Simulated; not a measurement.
# Bands by layer and vacuum level of trilayer T-PtS2, part 3 of 4

Wanted: the bands by layer, the work function or ionisation potential, and valence spectra of trilayer T-PtS2.

DFT, PBE, plane-wave PAW, default files, scalar-relativistic (the session's first sound run).

So far, gap on the k-mesh (eV): step 2 (the crystal that the slab is cut from) 0.840.

### 4. Bands by layer (continued)

Peaks of A(k,E) at the labelled points: for each region the eleven nearest the zero at most, each over 6 % of that point's highest, and the highest may be left out; weight and spread sum the levels within three half widths or 0.3 eV, so near peaks share levels. Peaks of the spectral function, the first 40 of 98 rows:

| point | weight on | E (eV) | A (1/eV) | weight near the peak | rms spread of levels (eV) |
| --- | --- | --- | --- | --- | --- |
| K | total | -4.42 | 13.93 | 6 | 0.081 |
| K | total | -3.92 | 4.644 | 1 | 0 |
| K | total | -3.48 | 8.193 | 3 | 0.072 |
| K | total | -3.18 | 4.497 | 3 | 0.135 |
| K | total | -2.72 | 3.859 | 1 | 0 |
| K | total | -2.06 | 7.583 | 4 | 0.135 |
| K | total | -1.78 | 8.164 | 6 | 0.21 |
| K | total | -1.56 | 7.623 | 4 | 0.122 |
| K | total | 0.74 | 6.569 | 2 | 0 |
| K | total | 1.34 | 6.707 | 2 | 0 |
| K | total | 2 | 6.566 | 2 | 0 |
| K | top | -4.42 | 5.222 | 2.006 | 0.069 |
| K | top | -3.92 | 1.251 | 0.244 | 0 |
| K | top | -3.46 | 3.518 | 1.486 | 0.138 |
| K | top | -3.18 | 1.79 | 1.395 | 0.13 |
| K | top | -2.72 | 1.107 | 0.274 | 0 |
| K | top | -2.04 | 1.811 | 1.315 | 0.125 |
| K | top | -1.78 | 3.389 | 1.999 | 0.186 |
| K | top | -1.56 | 2.684 | 1.589 | 0.121 |
| K | top | 0.74 | 2.037 | 0.613 | 0 |
| K | top | 1.34 | 2.891 | 0.878 | 0 |
| K | top | 2 | 1.724 | 0.516 | 0 |
| K | middle | -4.56 | 4.592 | 1.987 | 0.089 |
| K | middle | -3.92 | 2.141 | 0.513 | 0 |
| K | middle | -3.62 | 2.963 | 1.354 | 0.147 |
| K | middle | -3.18 | 0.917 | 0.211 | 0.09 |
| K | middle | -2.72 | 1.645 | 0.452 | 0 |
| K | middle | -2.06 | 3.974 | 1.368 | 0.093 |
| K | middle | -1.54 | 2.266 | 0.821 | 0.103 |
| K | middle | 0.72 | 2.495 | 0.773 | 0 |
| K | middle | 1.34 | 0.923 | 0.245 | 0 |
| K | middle | 2 | 3.118 | 0.968 | 0 |
| Γ | total | -3.86 | 16.97 | 6 | 0.038 |
| Γ | total | -2.6 | 3.78 | 1 | 0 |
| Γ | total | -2.24 | 4.054 | 1 | 0 |
| Γ | total | -1.74 | 8.928 | 4 | 0.086 |
| Γ | total | -1.58 | 9.518 | 6 | 0.171 |
| Γ | total | -1.32 | 10.52 | 6 | 0.153 |
| Γ | total | -0.78 | 4 | 1 | 0 |
| Γ | total | -0.04 | 3.447 | 1 | 0 |

The DOS has structure finer than the step of the table below, so its rows give means over 1 eV, whole bins alone (the curve runs from -17.2 to 4.59 eV). Peaks (eV: height): total -13.0: 12.0, -6.2: 13.6, -4.5: 13.8, -3.1: 17.0; S 3p -6.2: 5.83, -1.2: 6.85, 1.4: 6.30, 1.9: 6.26; Pt 5d -6.2: 7.23, -4.4: 7.40, -3.1: 12.0, 1.4: 3.17; S 3s -13.0: 10.3; Pt 6s -14.8: 0.594, -14.5: 0.592, -6.9: 0.662, -3.0: 0.676.

* holds the states left over by the projection beside any projected weight of its own. Table of DOS by E, zero at the valence-band maximum; means over each step; values in states/eV/cell:

| E (eV) | total | S 3p | Pt 5d | S 3s | Pt 6s | Pt 6p* |
| --- | --- | --- | --- | --- | --- | --- |
| -16 | 0.0137 | 2.4e-4 | 8.9e-5 | 0.00811 | 0.00525 | 3.9e-6 |
| -15 | 1.28 | 0.0571 | 0.0142 | 0.809 | 0.393 | 0.00188 |
| -14 | 3.53 | 0.156 | 0.237 | 2.68 | 0.440 | 0.00970 |
| -13 | 7.05 | 0.154 | 0.764 | 6.01 | 0.0900 | 0.0175 |
| -12 | 0.130 | 0.00136 | 0.00535 | 0.122 | 1.6e-5 | 3.3e-4 |
| -11 | 0 | 0 | 0 | 0 | 0 | 0 |
| -10 | 0 | 0 | 0 | 0 | 0 | 0 |
| -9 | 0 | 0 | 0 | 0 | 0 | 0 |
| -8 | 0.201 | 0.112 | 0.0543 | 0.00418 | 0.0281 | 0.00161 |
| -7 | 5.78 | 3.00 | 2.17 | 0.122 | 0.431 | 0.0544 |
| -6 | 10.1 | 4.50 | 4.92 | 0.289 | 0.244 | 0.108 |
| -5 | 7.56 | 3.20 | 3.68 | 0.370 | 0.211 | 0.103 |
| -4 | 6.60 | 2.24 | 4.00 | 0.195 | 0.0690 | 0.0934 |
| -3 | 9.61 | 3.12 | 5.81 | 0.245 | 0.308 | 0.128 |
| -2 | 8.23 | 5.03 | 2.84 | 0.142 | 0.0585 | 0.157 |
| -1 | 5.26 | 3.86 | 1.19 | 0.0667 | 0.0221 | 0.117 |
| 0 | 0.725 | 0.570 | 0.110 | 0.0235 | 0.00643 | 0.0144 |
| 1 | 5.71 | 3.28 | 1.92 | 0.269 | 0.0209 | 0.220 |
| 2 | 6.21 | 4.05 | 1.80 | 0.133 | 0.0219 | 0.207 |
| 3 | 0.0537 | 0.0375 | 0.0155 | 2.4e-5 | 1.6e-6 | 7.1e-4 |
| 4 | 0.0234 | 0.00107 | 1.2e-4 | 4.8e-4 | 0.00175 | 0.0200 |

Sums over each group's atoms; a table of it gives point samples, which can step over narrow peaks. Table of DOS of the group by E, zero at the valence-band maximum; 7 of 14 lines; values in states/eV:

| E (eV) | middle: S 3p | other layers: S 3p | middle: Pt 5d | layer 2: Pt 5d | other layers: Pt 5d | layer 1: S 3p | layer 3: S 3p |
| --- | --- | --- | --- | --- | --- | --- | --- |
| -16 | 0 | 0 | 0 | 0 | 0 | 0 | 0 |
| -15 | 0.0213 | 0.0162 | 0.00438 | 0.00402 | 0.00402 | 0.00846 | 0.00773 |
| -14 | 0.0604 | 0.0499 | 0.0622 | 0.0382 | 0.0382 | 0.0214 | 0.0285 |
| -13 | 0.0718 | 0.0588 | 0.185 | 0.450 | 0.450 | 0.0282 | 0.0306 |
| -12 | 2.6e-6 | 9.5e-6 | 1.3e-5 | 8.9e-6 | 8.9e-6 | 3.0e-6 | 6.5e-6 |
| -11 | 0 | 0 | 0 | 0 | 0 | 0 | 0 |
| -10 | 0 | 0 | 0 | 0 | 0 | 0 | 0 |
| -9 | 0 | 0 | 0 | 0 | 0 | 0 | 0 |
| -8 | 7.5e-4 | 1.6e-4 | 3.7e-4 | 7.4e-5 | 7.4e-5 | 5.8e-5 | 1.1e-4 |
| -7 | 1.62 | 1.01 | 1.07 | 0.607 | 0.607 | 0.318 | 0.691 |
| -6 | 1.22 | 1.51 | 1.32 | 1.98 | 1.98 | 0.779 | 0.732 |
| -5 | 0.896 | 0.931 | 1.02 | 1.03 | 1.03 | 0.664 | 0.267 |
| -4 | 0.565 | 0.522 | 1.11 | 1.39 | 1.39 | 0.251 | 0.271 |
| -3 | 1.27 | 1.34 | 2.38 | 3.05 | 3.05 | 0.686 | 0.654 |
| -2 | 1.59 | 1.72 | 0.877 | 0.971 | 0.971 | 0.949 | 0.766 |
| -1 | 0.787 | 1.20 | 0.247 | 0.359 | 0.359 | 0.699 | 0.504 |
| 0 | 0.277 | 0.150 | 0.0295 | 0.0211 | 0.0211 | 0.0540 | 0.0962 |
| 1 | 0.827 | 0.882 | 0.563 | 0.533 | 0.533 | 0.473 | 0.409 |
| 2 | 2.11 | 1.67 | 0.919 | 0.726 | 0.726 | 0.749 | 0.922 |
| 3 | 2.1e-5 | 1.4e-5 | 9.0e-6 | 5.9e-6 | 5.9e-6 | 6.6e-6 | 7.6e-6 |

This run's widths, added to any smearing of the DOS itself: Gaussian 0.3 eV, Lorentzian 0.2 eV plus 0.08 an eV of depth. The intensity by binding energy, zero at the valence-band maximum; values in % of the maximum within 13 eV:

| binding energy (eV) | 21.2 eV | 40.8 eV | 100 eV | 1486.7 eV | 5950 eV |
| --- | --- | --- | --- | --- | --- |
| -1.0 | 2.47 | 1.72 | 2.52 | 1.89 | 1.77 |
| -0.5 | 3.84 | 2.40 | 3.83 | 2.67 | 2.46 |
| 0.0 | 11.3 | 4.91 | 10.7 | 5.94 | 5.05 |
| 0.5 | 23.5 | 10.5 | 22.3 | 12.4 | 10.6 |
| 1.0 | 52.8 | 24.7 | 51.0 | 27.6 | 23.6 |
| 1.5 | 83.4 | 43.5 | 80.1 | 47.9 | 42.2 |
| 2.0 | 82.0 | 51.7 | 79.5 | 55.3 | 50.9 |
| 2.5 | 74.6 | 57.2 | 73.5 | 59.7 | 57.3 |
| 3.0 | 98.5 | 96.6 | 98.7 | 96.7 | 96.4 |
| 3.5 | 69.0 | 67.8 | 68.3 | 68.5 | 68.2 |
| 4.0 | 70.0 | 67.9 | 70.1 | 68.2 | 67.5 |
| 4.5 | 90.4 | 82.7 | 91.4 | 84.7 | 83.2 |
| 5.0 | 71.7 | 61.0 | 72.8 | 63.4 | 61.8 |
| 5.5 | 70.0 | 56.1 | 70.9 | 59.3 | 57.6 |
| 6.0 | 83.6 | 69.5 | 83.4 | 71.2 | 69.1 |
| 6.5 | 78.4 | 63.0 | 76.8 | 65.6 | 63.7 |
| 7.0 | 50.5 | 36.4 | 48.9 | 39.8 | 38.7 |
| 7.5 | 24.3 | 17.0 | 23.9 | 19.1 | 18.6 |
| 8.0 | 11.0 | 8.12 | 11.3 | 9.28 | 9.06 |
| 8.5 | 6.05 | 4.84 | 6.83 | 5.72 | 5.58 |
| 9.0 | 3.96 | 3.43 | 5.05 | 4.31 | 4.21 |
| 9.5 | 2.85 | 2.73 | 4.30 | 3.73 | 3.65 |
| 10.0 | 2.17 | 2.39 | 4.13 | 3.64 | 3.56 |
| 10.5 | 1.72 | 2.31 | 4.46 | 3.98 | 3.90 |
| 11.0 | 1.40 | 2.53 | 5.46 | 4.93 | 4.82 |
| 11.5 | - | 3.24 | 7.76 | 7.05 | 6.89 |
| 12.0 | - | 5.05 | 13.1 | 12.0 | 11.6 |
| 12.5 | - | 9.27 | 25.1 | 22.8 | 22.2 |
| 13.0 | - | 14.6 | 40.0 | 36.6 | 35.7 |
| 13.5 | - | 14.0 | 39.0 | 36.5 | 36.0 |
| 14.0 | - | 9.43 | 27.7 | 26.2 | 26.2 |
| 14.5 | - | 5.90 | 18.3 | 17.4 | 17.8 |
| 15.0 | - | 3.74 | 11.9 | 11.3 | 11.7 |
| 15.5 | - | 2.38 | 7.32 | 6.98 | 7.26 |
| 16.0 | - | 1.58 | 4.60 | 4.36 | 4.49 |
| 16.5 | - | 1.14 | 3.13 | 2.95 | 3.01 |
| 17.0 | - | 0.881 | 2.30 | 2.15 | 2.18 |

Maxima picked by a test of local sharpness, so broad peaks and shoulders can be missing; peaks within 0.45 eV of a curve's cut are left out. Valence peaks, by row:

| photon energy (eV) | binding energy (eV) | height (% of the maximum within 13 eV) | main shell | its share (%) |
| --- | --- | --- | --- | --- |
| 21.2 | 6.183 | 86.62 | Pt 5d | 55.85 |
| 21.2 | 4.483 | 90.7 | Pt 5d | 62.23 |
| 21.2 | 3.083 | 100 | Pt 5d | 68.42 |
| 21.2 | 1.683 | 84.66 | S 3p | 62.93 |
| 40.8 | 13.18 | 15.3 | S 3s | 50.51 |
| 40.8 | 6.183 | 72.27 | Pt 5d | 96.53 |
| 40.8 | 4.433 | 83.63 | Pt 5d | 96.93 |
| 40.8 | 3.083 | 100 | Pt 5d | 97.79 |
| 100 | 13.23 | 42.06 | S 3s | 84.19 |
| 100 | 6.183 | 85.89 | Pt 5d | 57.23 |
| 100 | 4.483 | 91.68 | Pt 5d | 62.11 |
| 100 | 3.083 | 100 | Pt 5d | 69.09 |
| 100 | 1.733 | 81.18 | S 3p | 58.71 |
| 1487 | 13.23 | 38.89 | S 3s | 80.34 |
| 1487 | 6.183 | 73.8 | Pt 5d | 87.85 |
| 1487 | 4.433 | 85.45 | Pt 5d | 89.3 |
| 1487 | 3.083 | 100 | Pt 5d | 91.8 |
| 5950 | 13.23 | 38.03 | S 3s | 78.13 |
| 5950 | 6.183 | 71.69 | Pt 5d | 93.31 |
| 5950 | 4.433 | 84.06 | Pt 5d | 93.73 |
| 5950 | 3.083 | 100 | Pt 5d | 94.77 |

From the valence-band maximum. The planar mean, electrostatic potential by z:

| z (Å) | planar mean, electrostatic potential (eV) |
| --- | --- |
| 0 | 5.42 |
| 1 | 5.42 |
| 2 | 5.42 |
| 3 | 5.42 |
| 4 | 5.42 |
| 5 | 5.41 |
| 6 | 5.21 |
| 7 | 0.750 |
| 8 | -7.62 |
| 9 | -14.6 |
| 10 | -7.37 |
| 11 | 1.77 |
| 12 | -3.09 |
| 13 | -9.89 |
| 14 | -13.1 |
| 15 | -6.17 |
| 16 | 2.99 |
| 17 | -5.59 |
| 18 | -12.3 |
| 19 | -10.3 |
| 20 | -4.21 |
| 21 | 4.77 |
| 22 | 5.39 |
| 23 | 5.42 |
| 24 | 5.42 |
| 25 | 5.42 |
| 26 | 5.42 |
| 27 | 5.42 |

Shapes are the site's partial DOS without matrix elements, which overweights lines from ligand s bands. The intensity by emission energy less the core level's binding energy, zero at the valence-band maximum; read off at these points; values in % of the unpolarised maximum:

| emission energy less the core level's binding energy (eV) | S K-beta | S K-beta, E along x | S K-beta, E along y | S K-beta, E along z | S L2,3 | Pt L-beta5 |
| --- | --- | --- | --- | --- | --- | --- |
| -17.0 | 0.741 | 0.679 | 0.679 | 0.866 | 4.13 | 8.24 |
| -16.0 | 1.09 | 0.936 | 0.936 | 1.40 | 9.06 | 10.1 |
| -15.0 | 1.93 | 1.52 | 1.52 | 2.74 | 26.3 | 12.4 |
| -14.0 | 3.00 | 2.34 | 2.34 | 4.32 | 63.6 | 15.0 |
| -13.0 | 3.08 | 2.34 | 2.34 | 4.56 | 93.7 | 17.7 |
| -12.0 | 2.32 | 2.10 | 2.10 | 2.76 | 25.1 | 20.6 |
| -11.0 | 2.57 | 2.61 | 2.61 | 2.48 | 8.22 | 24.6 |
| -10.0 | 3.67 | 3.91 | 3.91 | 3.19 | 4.10 | 30.9 |
| -9.0 | 6.46 | 7.07 | 7.07 | 5.23 | 2.58 | 40.7 |
| -8.0 | 16.3 | 18.3 | 18.3 | 12.3 | 2.17 | 54.6 |
| -7.0 | 51.9 | 58.6 | 58.6 | 38.5 | 4.27 | 71.4 |
| -6.2 | 73.0 | 83.8 | 83.8 | 51.2 | 6.13 | 84.0 |
| -6.0 | 72.6 | 82.1 | 82.1 | 53.5 | 7.10 | 86.7 |
| -5.0 | 64.4 | 63.9 | 63.9 | 65.4 | 8.35 | 96.9 |
| -4.0 | 54.0 | 57.4 | 57.4 | 47.3 | 5.10 | 99.9 |
| -3.0 | 66.3 | 67.2 | 67.2 | 64.5 | 7.94 | 94.6 |
| -2.0 | 92.3 | 75.3 | 75.3 | 126 | 4.40 | 81.3 |
| -1.7 | 99.1 | 83.1 | 83.1 | 131 | 3.82 | 76.3 |
| -1.6 | 99.9 | 85.0 | 85.0 | 130 | 3.60 | 74.5 |
| -1.5 | 99.6 | 85.8 | 85.8 | 127 | 3.48 | 72.8 |
| -1.0 | 72.8 | 61.0 | 61.0 | 96.5 | 2.07 | 63.9 |
| 0.0 | 21.5 | 15.4 | 15.4 | 33.7 | 1.02 | 47.3 |
| 1.0 | 5.97 | 5.02 | 5.02 | 7.88 | 0.318 | 34.3 |

Shapes are the site's partial DOS without matrix elements, which overweights lines from ligand s bands. Emission peaks, by row:

| line | energy (eV) | height (%) |
| --- | --- | --- |
| S K-beta | -6.133 | 73.12 |
| S K-beta | -4.633 | 66.84 |
| S K-beta | -1.583 | 100 |
| S K-beta, E along x | -6.183 | 83.9 |
| S K-beta, E along x | -4.583 | 65.97 |
| S K-beta, E along x | -2.883 | 67.95 |
| S K-beta, E along x | -1.483 | 85.95 |
| S K-beta, E along y | -6.183 | 83.9 |
| S K-beta, E along y | -4.583 | 65.97 |
| S K-beta, E along y | -2.883 | 67.95 |
| S K-beta, E along y | -1.483 | 85.95 |
| S K-beta, E along z | -4.683 | 68.91 |
| S K-beta, E along z | -1.733 | 131.2 |
| S L2,3 | -13.23 | 100 |
| S L2,3 | -5.533 | 10.04 |
| S L2,3 | -4.533 | 11.09 |
| S L2,3 | -2.933 | 8.041 |
| Pt L-beta5 | -4.133 | 100 |

Recipe: projected DOS times atomic cross section and asymmetry factor (linear light, 0° from the polarisation), occupied states only, Fermi edge at 77 K, a Lorentzian width of 0.2 eV growing by 0.08 eV per eV of binding energy, and a resolution of 0.3 eV. Each atom is damped by exp[−depth/(λ cos θ)], θ = 0° from the normal, λ from the universal curve. Curves are cut 10 eV under the photon energy, above any shell that the free atom's threshold puts out of reach, or at the lower edge of the window: 11.2 eV at 21.2 eV, 17.2 eV at 40.8 eV, 17.2 eV at 100 eV, 17.2 eV at 1486.7 eV and 17.2 eV at 5950 eV. A star in tables and legends marks shells that hold the states left over by the projection (1.0 % of the filled ones), a stand-in for orbitals that the files don't project on. Matrix elements of the solid and inelastic losses aren't modelled, nor non-dipole terms, which matter above 3 keV.

How the area divides among the shells (%):

| shell | 21.2 eV | 40.8 eV | 100 eV | 1486.7 eV | 5950 eV |
| --- | --- | --- | --- | --- | --- |
| S 3s | 0.0 | 5.2 | 17.0 | 18.0 | 17.6 |
| S 3p | 47.2 | 2.9 | 36.4 | 7.8 | 1.6 |
| Pt 6s | 0.1 | 0.0 | 0.2 | 1.0 | 2.6 |
| Pt 5d | 52.5 | 91.9 | 46.4 | 73.2 | 78.0 |

Cross sections used, in Mb an electron:

| shell | 21.2 eV | 40.8 eV | 100 eV | 1486.7 eV | 5950 eV |
| --- | --- | --- | --- | --- | --- |
| S 3s | - | 0.21 | 0.12 | 9.8e-4 | 3.4e-5 |
| S 3p | 1.1 | 0.14 | 0.13 | 2.5e-4 | 2.5e-6 |
| Pt 6s | 0.067 | 0.012 | 0.0087 | 2.6e-4 | 2.4e-5 |
| Pt 5d | 3.6 | 3.1 | 0.15 | 0.0022 | 8.3e-5 |

Regions along c: top from 16.1 to 23.7 Å, middle from 11.3 to 16.0 Å.

States with weight above 0.08 nearest the zero at K of the zone, within the window kept, -7.7 to 4.9 eV (levels that the program groups as degenerate share a row):

| E (eV) | weight, total | weight, top | weight, middle |
| --- | --- | --- | --- |
| -3.47 | 1.00 | 0.50 | 0.00 |
| -3.47 | 1.00 | 0.49 | 0.02 |
| -3.18 | 1.00 | 0.41 | 0.19 |
| -2.72 | 1.00 | 0.27 | 0.45 |
| -2.06 | 2.00 | 0.41 | 1.18 |
| -1.79 | 2.00 | 0.91 | 0.19 |
| -1.55 | 2.00 | 0.68 | 0.63 |
| 0.73 | 2.00 | 0.61 | 0.77 |
| 1.33 | 2.00 | 0.88 | 0.24 |
| 2.00 | 2.00 | 0.52 | 0.97 |

States with weight above 0.08 nearest the zero at Γ of the zone, within the window kept, -7.7 to 4.9 eV (levels that the program groups as degenerate share a row):

| E (eV) | weight, total | weight, top | weight, middle |
| --- | --- | --- | --- |
| -2.24 | 1.00 | 0.19 | 0.63 |
| -1.76 | 1.00 | 0.50 | 0.01 |
| -1.76 | 1.00 | 0.50 | 0.00 |
| -1.59 | 2.00 | 0.32 | 1.36 |
| -1.34 | 2.00 | 0.99 | 0.02 |
| -1.22 | 2.00 | 0.69 | 0.62 |
| -0.78 | 1.00 | 0.29 | 0.43 |
| -0.05 | 1.00 | 0.26 | 0.49 |
| 1.79 | 2.00 | 0.45 | 1.11 |
| 2.19 | 2.00 | 0.98 | 0.04 |

States with weight above 0.08 nearest the zero at M of the zone, within the window kept, -7.7 to 4.9 eV (levels that the program groups as degenerate share a row):

| E (eV) | weight, total | weight, top | weight, middle |
| --- | --- | --- | --- |
| -2.66 | 1.00 | 0.48 | 0.04 |
| -2.62 | 1.00 | 0.49 | 0.02 |
| -2.11 | 1.00 | 0.34 | 0.32 |
| -1.50 | 1.00 | 0.26 | 0.47 |
| 1.39 | 1.00 | 0.24 | 0.51 |
| 1.45 | 1.00 | 0.23 | 0.53 |
| 1.84 | 1.00 | 0.48 | 0.04 |
| 1.97 | 1.00 | 0.49 | 0.02 |
| 2.05 | 1.00 | 0.28 | 0.44 |
| 2.44 | 1.00 | 0.28 | 0.44 |

The largest force component on a free atom is 0.122 eV/Å. The relaxation held a dispersion term that this run leaves out, so the two needn't agree; the term doesn't enter the levels.

Run time: 17 s on 4 threads of Arm Neoverse V1, shared host (SCF, states at listed k-points, fields at the nuclei and DOS, PBE, PtS2, 9 atoms, k-mesh 12×12×1, cutoff 420 eV).

(Continued in part 4 of 4.)

[Hosts, paths, dates, database ids (printed as entryN), source tags and the programs' standing remarks are cut or masked in the printed files.]

[Maps of the electrostatic potential energy from the program leave out the sawtooth potential of an applied field or a dipole correction, so their vacuum need not be flat; work functions include it.]
